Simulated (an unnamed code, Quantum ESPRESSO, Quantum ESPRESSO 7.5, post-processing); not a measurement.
# Charging Li(100), 5 layers

Aim: potential against charge for Li(100), 5 layers facing a metal electrode, and the capacitance that follows.

Method: plane-wave DFT, PBE, GBRV ultrasoft pseudopotentials (geometry by the unnamed code with PAW datasets; geometry under PBE), in Quantum ESPRESSO 7.5.

**Measured values to reproduce.**

“Anisotropic work function of elemental crystals” (2019, arxiv:1902.07811) quotes from earlier work for Li (polycrystalline sample, no single face): work function, loosely compared (polycrystalline sample, no single face) 2.93 eV.

This is a report of a sequence of runs, with most program output left out.

## (1) The structure

The cell holds 5 atoms: 5 Li. Its edges and angles: a = 3.490 Å, b = 3.490 Å, c = 21.980 Å, α = 90.0°, β = 90.0°, γ = 90.0°. It derives from Li. Vacuum lies along c.

## (2) Relaxation with the unnamed code

The geometry comes first, from a plane-wave PAW code, so that the later runs on this slab share one structure.

input.yaml reads:

```yaml
crystal:
  lattice:
    - [3.49, 0.0, 0.0]
    - [0.0, 3.49, 0.0]
    - [0.0, 0.0, 21.98]
  atoms:
    - { symbol: Li, position: [0.0, 0.0, 0.3412192903] }
    - { symbol: Li, position: [0.5, 0.5, 0.4206096451] }
    - { symbol: Li, position: [0.0, 0.0, 0.5] }
    - { symbol: Li, position: [0.5, 0.5, 0.5793903549] }
    - { symbol: Li, position: [0.0, 0.0, 0.6587807097] }
kpoints:
  mp_grid: { grid: [8, 8, 1] }
hamiltonian:
  xc: pbe
scf:
  occupations: { method: fermi_dirac, width: 0.1 }
  convergence: { dr2_threshold: 1.0e-08 }
efield:
  axis: 3
  dipole_correction: true
  ramp_position: 0.97
  ramp_width: 0.04
relax:
  f_tol: 0.01
  constraints: [{ sites: [0, 1, 2] }]
output:
  write_potential: true
  write_density: true
  volumetric_format: npy
```

Command:

```
$ dft run input.yaml --threads 2 --pin off --max-ram 4096MiB --backend cpu --events-out ev --progress --plain --runs-dir out
```

Wall time 7.4 s (2 threads of Arm Neoverse V1, shared host); peak memory 0.37 GiB.

Step by step:

```
step  energy less that of the first step (eV)  largest force component (eV/Å)
   1                                   0.0000                          0.0689
   2                                  -0.0022                          0.0103
   3                                  -0.0022                          0.0050
   4                                  -0.0023                          0.0000
```

Forces are held to the 8 operations that the run works with; a distortion that breaks them can't arise in this run.

The atoms that moved most (Å):

```
atom     dx     dy      dz  length
 Li4  0.000  0.000  -0.081   0.081
 Li5  0.000  0.000  -0.055   0.055
```

The relaxed structure:

```xyz
5
Lattice="3.4900 0.0000 0.0000 0.0000 3.4900 0.0000 0.0000 0.0000 21.9800" Properties=species:S:1:pos:R:3
Li    0.0000    0.0000    7.5000
Li    1.7450    1.7450    9.2450
Li    0.0000    0.0000   10.9900
Li    1.7450    1.7450   12.6540
Li    0.0000    0.0000   14.4249
```

 Held were the atoms numbered 1, 2 and 3; the forces quoted are those on the free ones.

Read from the output:

| Quantity | Value |
| --- | --- |
| free energy | -1022.7662 eV |
| energy at zero smearing | -1022.7204 eV |
| smearing term TS | 0.09163 eV |
| Fermi energy | -1.311 eV |
| symmetry operations | 8 |
| work function of the upper face | 2.951 eV |
| work function of the lower face | 2.961 eV |
| dipole along the normal | 7.02e-4 e·Å |

## (3) Ground state: charge -0.0365 e

ESM with bc3 puts vacuum below and a metal electrode at the cell's upper end, z = c/2, which holds the counter charge and sets the zero of potential. tot_charge counts missing electrons, so a negative value adds electrons. The energies and forces that the log prints for charged cells are not used here.

Level of this step: plane-wave DFT, PBE, GBRV ultrasoft pseudopotentials (Quantum ESPRESSO 7.5).

q0.in reads:

```
&control
  prefix = 'q0'
  outdir = './out'
  pseudo_dir = './pseudo'
  calculation = 'scf'
  tprnfor = .true.
/
&system
  ibrav = 0
  nat = 5
  ntyp = 1
  ecutwfc = 40
  ecutrho = 200
  occupations = 'smearing'
  smearing = 'mv'
  degauss = 0.02
  assume_isolated = 'esm'
  esm_bc = 'bc3'
  tot_charge = -0.0365
/
&electrons
  conv_thr = 1e-08
  mixing_beta = 0.4
  electron_maxstep = 120
  mixing_mode = 'local-TF'
/
ATOMIC_SPECIES
  Li  6.9400  li_pbe_v1.4.uspp.F.UPF
CELL_PARAMETERS angstrom
  3.49000000000000 0.00000000000000 0.00000000000000
  0.00000000000000 3.49000000000000 0.00000000000000
  0.00000000000000 0.00000000000000 21.98000000000000
ATOMIC_POSITIONS crystal
  Li  0.000000000000 0.000000000000 -0.089283799361
  Li  0.500000000000 0.500000000000 -0.009893444561
  Li  0.000000000000 0.000000000000 0.069496910339
  Li  0.500000000000 0.500000000000 0.145201401682
  Li  -0.000000000000 0.000000000000 0.225771515467
K_POINTS automatic
  8 8 1 0 0 0
```

Command:

```
$ OMP_NUM_THREADS=1 mpirun -n 2 pw.x -nk 2 -in q0.in > q0.out
```

Hardware: 2 MPI ranks.

This step gave:

| Quantity | Value |
| --- | --- |
| Fermi energy | -0.9143 eV |
| vacuum line at the lower end of the cell, over the Fermi level | 2.967 eV |
| slope of the potential above | -0.5378 eV/Å |
| vacuum line at the upper end of the cell, over the Fermi level | 0.9161 eV |

Electrostatic potential energy of an electron; zero at the Fermi level. The potential energy, planar mean by z:

```
z (Å)  potential energy, planar mean (eV)
-10.5                                2.97
-10.0                                2.97
 -9.5                                2.97
 -9.0                                2.96
 -8.5                                2.96
 -8.0                                2.96
 -7.5                                2.96
 -7.0                                2.96
 -6.5                                2.96
 -6.0                                2.95
 -5.5                                2.95
 -5.0                                2.92
 -4.5                                2.86
 -4.0                                2.72
 -3.5                                2.38
 -3.0                                1.61
 -2.5                              0.0139
 -2.0                               -1.21
 -1.5                              -0.349
 -1.0                               0.569
 -0.5                              -0.636
  0.0                              -0.759
  0.5                               0.538
  1.0                              0.0832
  1.5                              -0.893
  2.0                              -0.226
  2.5                               0.323
  3.0                              -0.831
  3.5                              -0.563
  4.0                               0.656
  4.5                              -0.334
  5.0                               -1.19
  5.5                              0.0382
  6.0                                1.66
  6.5                                2.38
  7.0                                2.61
  7.5                                2.58
  8.0                                2.43
  8.5                                2.21
  9.0                                1.97
  9.5                                1.71
 10.0                                1.45
 10.5                                1.18
```

The run needed 23 iterations to bring the estimated error under 1e-08 Ry.

Inside the slab this potential holds the local part of the pseudopotentials, which can be repulsive at the nuclei; only its value in the vacuum has a meaning of its own.

Gauss's law asks for a slope of 180.95 q/A = -0.542 eV/Å in the gap; the run gives -0.538.

## (4) Ground state: charge -0.0183 e

The charge is stepped; where the run before has converged, its density is the start.

q1.in, as its differences from the input of step 3:

```diff
@@ -1,3 +1,3 @@
 &control
-  prefix = 'q0'
+  prefix = 'q1'
   outdir = './out'
@@ -18,3 +18,3 @@
   esm_bc = 'bc3'
-  tot_charge = -0.0365
+  tot_charge = -0.0183
 /
@@ -25,2 +25,3 @@
   mixing_mode = 'local-TF'
+  startingpot = 'file'
 /
```

Command:

```
$ cp -r out/q0.save out/q1.save
$ OMP_NUM_THREADS=1 mpirun -n 2 pw.x -nk 2 -in q1.in > q1.out
```

Numbers from this step:

```
Fermi energy                                                   : -1.861 eV
vacuum line at the lower end of the cell, over the Fermi level : 2.936 eV
slope of the potential above                                   : -0.2701 eV/Å
vacuum line at the upper end of the cell, over the Fermi level : 1.862 eV
```

The electrode's potential over the Fermi level goes from 0.916 to 1.862 eV, the far face's from 2.967 to 2.936 eV.

## (5) Self-consistent run

q2.in, as its differences from the input of step 4:

```diff
@@ -1,3 +1,3 @@
 &control
-  prefix = 'q1'
+  prefix = 'q2'
   outdir = './out'
@@ -18,3 +18,3 @@
   esm_bc = 'bc3'
-  tot_charge = -0.0183
+  tot_charge = 0.0
 /
```

Command:

```
$ cp -r out/q1.save out/q2.save
$ OMP_NUM_THREADS=1 mpirun -n 2 pw.x -nk 2 -in q2.in > q2.out
```

Numbers from this step:

```
Fermi energy                                                   : -2.906 eV
vacuum line at the lower end of the cell, over the Fermi level : 2.919 eV
slope of the potential above                                   : 5.78e-4 eV/Å
vacuum line at the upper end of the cell, over the Fermi level : 2.907 eV
```

The run needed 16 iterations to bring the estimated error under 1e-08 Ry.

The electrode's potential over the Fermi level goes from 1.862 to 2.907 eV, the far face's from 2.936 to 2.919 eV.

## (6) Ground state: charge 0.0183 e

q3.in, as its differences from the input of step 5:

```diff
@@ -1,3 +1,3 @@
 &control
-  prefix = 'q2'
+  prefix = 'q3'
   outdir = './out'
@@ -18,3 +18,3 @@
   esm_bc = 'bc3'
-  tot_charge = 0.0
+  tot_charge = 0.0183
 /
```

Command:

```
$ cp -r out/q2.save out/q3.save
$ OMP_NUM_THREADS=1 mpirun -n 2 pw.x -nk 2 -in q3.in > q3.out
```

This step gave:

| Item | Value |
| --- | --- |
| Fermi energy | -4.018 eV |
| vacuum line at the lower end of the cell, over the Fermi level | 2.899 eV |
| slope of the potential above | 0.2718 eV/Å |
| vacuum line at the upper end of the cell, over the Fermi level | 4.017 eV |

The electrode's potential over the Fermi level goes from 2.907 to 4.017 eV, the far face's from 2.919 to 2.899 eV.

## (7) Ground state: charge 0.0365 e

q4.in, as its differences from the input of step 6:

```diff
@@ -1,3 +1,3 @@
 &control
-  prefix = 'q3'
+  prefix = 'q4'
   outdir = './out'
@@ -18,3 +18,3 @@
   esm_bc = 'bc3'
-  tot_charge = 0.0183
+  tot_charge = 0.0365
 /
```

Command:

```
$ cp -r out/q3.save out/q4.save
$ OMP_NUM_THREADS=1 mpirun -n 2 pw.x -nk 2 -in q4.in > q4.out
```

Numbers from this step:

- Fermi energy: -5.173 eV
- vacuum line at the lower end of the cell, over the Fermi level: 2.886 eV
- slope of the potential above: 0.5417 eV/Å
- vacuum line at the upper end of the cell, over the Fermi level: 5.173 eV

The electrode's potential over the Fermi level goes from 4.017 to 5.173 eV, the far face's from 2.899 to 2.886 eV.

## (8) Ground state: charge 0.0731 e

q5.in, as its differences from the input of step 7:

```diff
@@ -1,3 +1,3 @@
 &control
-  prefix = 'q4'
+  prefix = 'q5'
   outdir = './out'
@@ -18,3 +18,3 @@
   esm_bc = 'bc3'
-  tot_charge = 0.0365
+  tot_charge = 0.0731
 /
```

Command:

```
$ cp -r out/q4.save out/q5.save
$ OMP_NUM_THREADS=1 mpirun -n 2 pw.x -nk 2 -in q5.in > q5.out
```

This step gave:

| Item | Value |
| --- | --- |
| Fermi energy | -7.616 eV |
| vacuum line at the lower end of the cell, over the Fermi level | 2.877 eV |
| slope of the potential above | 1.085 eV/Å |
| vacuum line at the upper end of the cell, over the Fermi level | 7.615 eV |

The electrode's potential over the Fermi level goes from 5.173 to 7.615 eV, the far face's from 2.886 to 2.877 eV.

Gauss's law asks for a slope of 180.95 q/A = 1.086 eV/Å in the gap; the run gives 1.085.

Each curve counts from the Fermi level of its own run.

The potential energy (potential at -0.0365 e) oscillates, so the rows of the table below give means over windows of 1.71 Å about each position, cut where the curve ends. Its maxima inside the range that stand out by 2 % of the span (Å: eV): -1.0: 0.596, 0.7: 0.664, 2.4: 0.420, 4.0: 0.665, 7.2: 2.62. Its minima: -1.9: -1.22, -0.2: -0.876, 1.6: -0.896, 3.2: -0.894, 4.9: -1.20.

The runs together. Table of potential energy by z; means over each step:

```
 z (Å)  potential at -0.0365 e (eV)  potential at -0.0183 e (eV)  potential at 0 e (eV)  potential at 0.0183 e (eV)  potential at 0.0365 e (eV)  potential at 0.0731 e (eV)
-10.13                         2.97                         2.94                   2.92                        2.90                        2.89                        2.88
 -8.43                         2.96                         2.94                   2.92                        2.90                        2.89                        2.88
 -6.72                         2.96                         2.93                   2.92                        2.90                        2.88                        2.88
 -5.01                         2.90                         2.88                   2.87                        2.85                        2.84                        2.83
 -3.30                         1.85                         1.84                   1.83                        1.82                        1.81                        1.81
 -1.59                       -0.368                       -0.371                 -0.369                      -0.370                      -0.371                      -0.366
  0.12                       -0.167                       -0.173                 -0.173                      -0.175                      -0.176                      -0.170
  1.83                       -0.287                       -0.291                 -0.293                      -0.296                      -0.300                      -0.302
  3.54                       -0.184                       -0.183                 -0.180                      -0.177                      -0.174                      -0.165
  5.25                       -0.114                       -0.135                 -0.161                      -0.187                      -0.213                      -0.260
  6.96                         2.47                         2.49                   2.55                        2.64                        2.77                        3.10
  8.67                         2.12                         2.47                   2.89                        3.38                        3.91                        5.10
 10.38                         1.34                         2.07                   2.91                        3.80                        4.75                        6.76
```

## (9) Potential against charge, and the capacitance

This step gave:

- mean capacitance (straight-line fit): 2.141 μF/cm²
- effective gap ε₀/C: 4.136 Å

Electrode's potential less the Fermi level against charge of the slab:

```
charge of the slab (1e13 e/cm²)  electrode's potential less the Fermi level (eV)
                          -3.00                                            0.916
                          -1.50                                             1.86
                           0.00                                             2.91
                           1.50                                             4.02
                           3.00                                             5.17
                           6.00                                             7.61
```

Table of differential capacitance by charge of the slab:

```
charge of the slab (1e13 e/cm²)  differential capacitance (μF/cm²)
                          -2.25                               2.53
                          -0.75                               2.30
                           0.75                               2.17
                           2.25                               2.07
                           4.50                               1.97
```

## (10) Ground state: constant Fermi level -5.5 eV

GC-SCF turns the question round: the Fermi level is set (gcscf_mu, against the electrode) and the charge is found.

mu0.in, as its differences from the input of step 8:

```diff
@@ -1,3 +1,3 @@
 &control
-  prefix = 'q5'
+  prefix = 'mu0'
   outdir = './out'
@@ -18,10 +18,14 @@
   esm_bc = 'bc3'
-  tot_charge = 0.0731
+  lgcscf = .true.
+  gcscf_mu = -5.5
+  gcscf_conv_thr = 0.001
 /
 &electrons
-  conv_thr = 1e-08
-  mixing_beta = 0.4
-  electron_maxstep = 120
-  mixing_mode = 'local-TF'
-  startingpot = 'file'
+  conv_thr = 1e-09
+  mixing_beta = 0.2
+  electron_maxstep = 160
+  mixing_mode = 'TF'
+  diagonalization = 'rmm-davidson'
+  diago_rmm_conv = .false.
+  diago_full_acc = .true.
 /
```

Command:

```
$ OMP_NUM_THREADS=1 mpirun -n 2 pw.x -nk 2 -in mu0.in > mu0.out
```

Numbers from this step:

* Fermi energy: -5.500 eV
* charge found by GC-SCF: 0.04152 e
* vacuum line at the lower end of the cell, over the Fermi level: 2.891 eV
* slope of the potential above: 0.6161 eV/Å
* vacuum line at the upper end of the cell, over the Fermi level: 5.499 eV

Electrostatic potential energy of an electron; zero at the Fermi level. The potential energy, planar mean by z:

```
z (Å)  potential energy, planar mean (eV)
-10.5                                2.89
-10.0                                2.89
 -9.5                                2.89
 -9.0                                2.89
 -8.5                                2.89
 -8.0                                2.89
 -7.5                                2.89
 -7.0                                2.89
 -6.5                                2.89
 -6.0                                2.89
 -5.5                                2.88
 -5.0                                2.86
 -4.5                                2.80
 -4.0                                2.67
 -3.5                                2.34
 -3.0                                1.59
 -2.5                             0.00932
 -2.0                               -1.21
 -1.5                              -0.340
 -1.0                               0.569
 -0.5                              -0.644
  0.0                              -0.766
  0.5                               0.539
  1.0                              0.0911
  1.5                              -0.892
  2.0                              -0.242
  2.5                               0.298
  3.0                              -0.841
  3.5                              -0.542
  4.0                               0.691
  4.5                              -0.336
  5.0                               -1.27
  5.5                              -0.121
  6.0                                1.51
  6.5                                2.38
  7.0                                2.92
  7.5                                3.31
  8.0                                3.65
  8.5                                3.96
  9.0                                4.27
  9.5                                4.58
 10.0                                4.89
 10.5                                5.20
```

Gauss's law asks for a slope of 180.95 q/A = 0.617 eV/Å in the gap; the run gives 0.616.

## (11) Ground state: constant Fermi level -4.0 eV

mu1.in, as its differences from the input of step 10:

```diff
@@ -1,3 +1,3 @@
 &control
-  prefix = 'mu0'
+  prefix = 'mu1'
   outdir = './out'
@@ -19,3 +19,3 @@
   lgcscf = .true.
-  gcscf_mu = -5.5
+  gcscf_mu = -4.0
   gcscf_conv_thr = 0.001
```

Command:

```
$ OMP_NUM_THREADS=1 mpirun -n 2 pw.x -nk 2 -in mu1.in > mu1.out
```

Numbers from this step:

| Quantity | Value |
| --- | --- |
| Fermi energy | -3.999 eV |
| charge found by GC-SCF | 0.01804 e |
| vacuum line at the lower end of the cell, over the Fermi level | 2.902 eV |
| slope of the potential above | 0.2679 eV/Å |
| vacuum line at the upper end of the cell, over the Fermi level | 3.999 eV |

Gauss's law asks for a slope of 180.95 q/A = 0.268 eV/Å in the gap; the run gives 0.268.

(Continued in part 2 of 2.)

[Logs are printed without paths, hosts, clocks, repeated set-up lines and the standing remarks that a program may print on its own settings, such as how far it seeks lower states.]

[Hosts, paths, dates, database ids (printed as entryN), source tags and the programs' standing remarks are cut or masked in the printed files.]

[Maps of the electrostatic potential energy from the unnamed code leave out the sawtooth potential of an applied field or a dipole correction, so their vacuum need not be flat; planar profiles and work functions include it.]
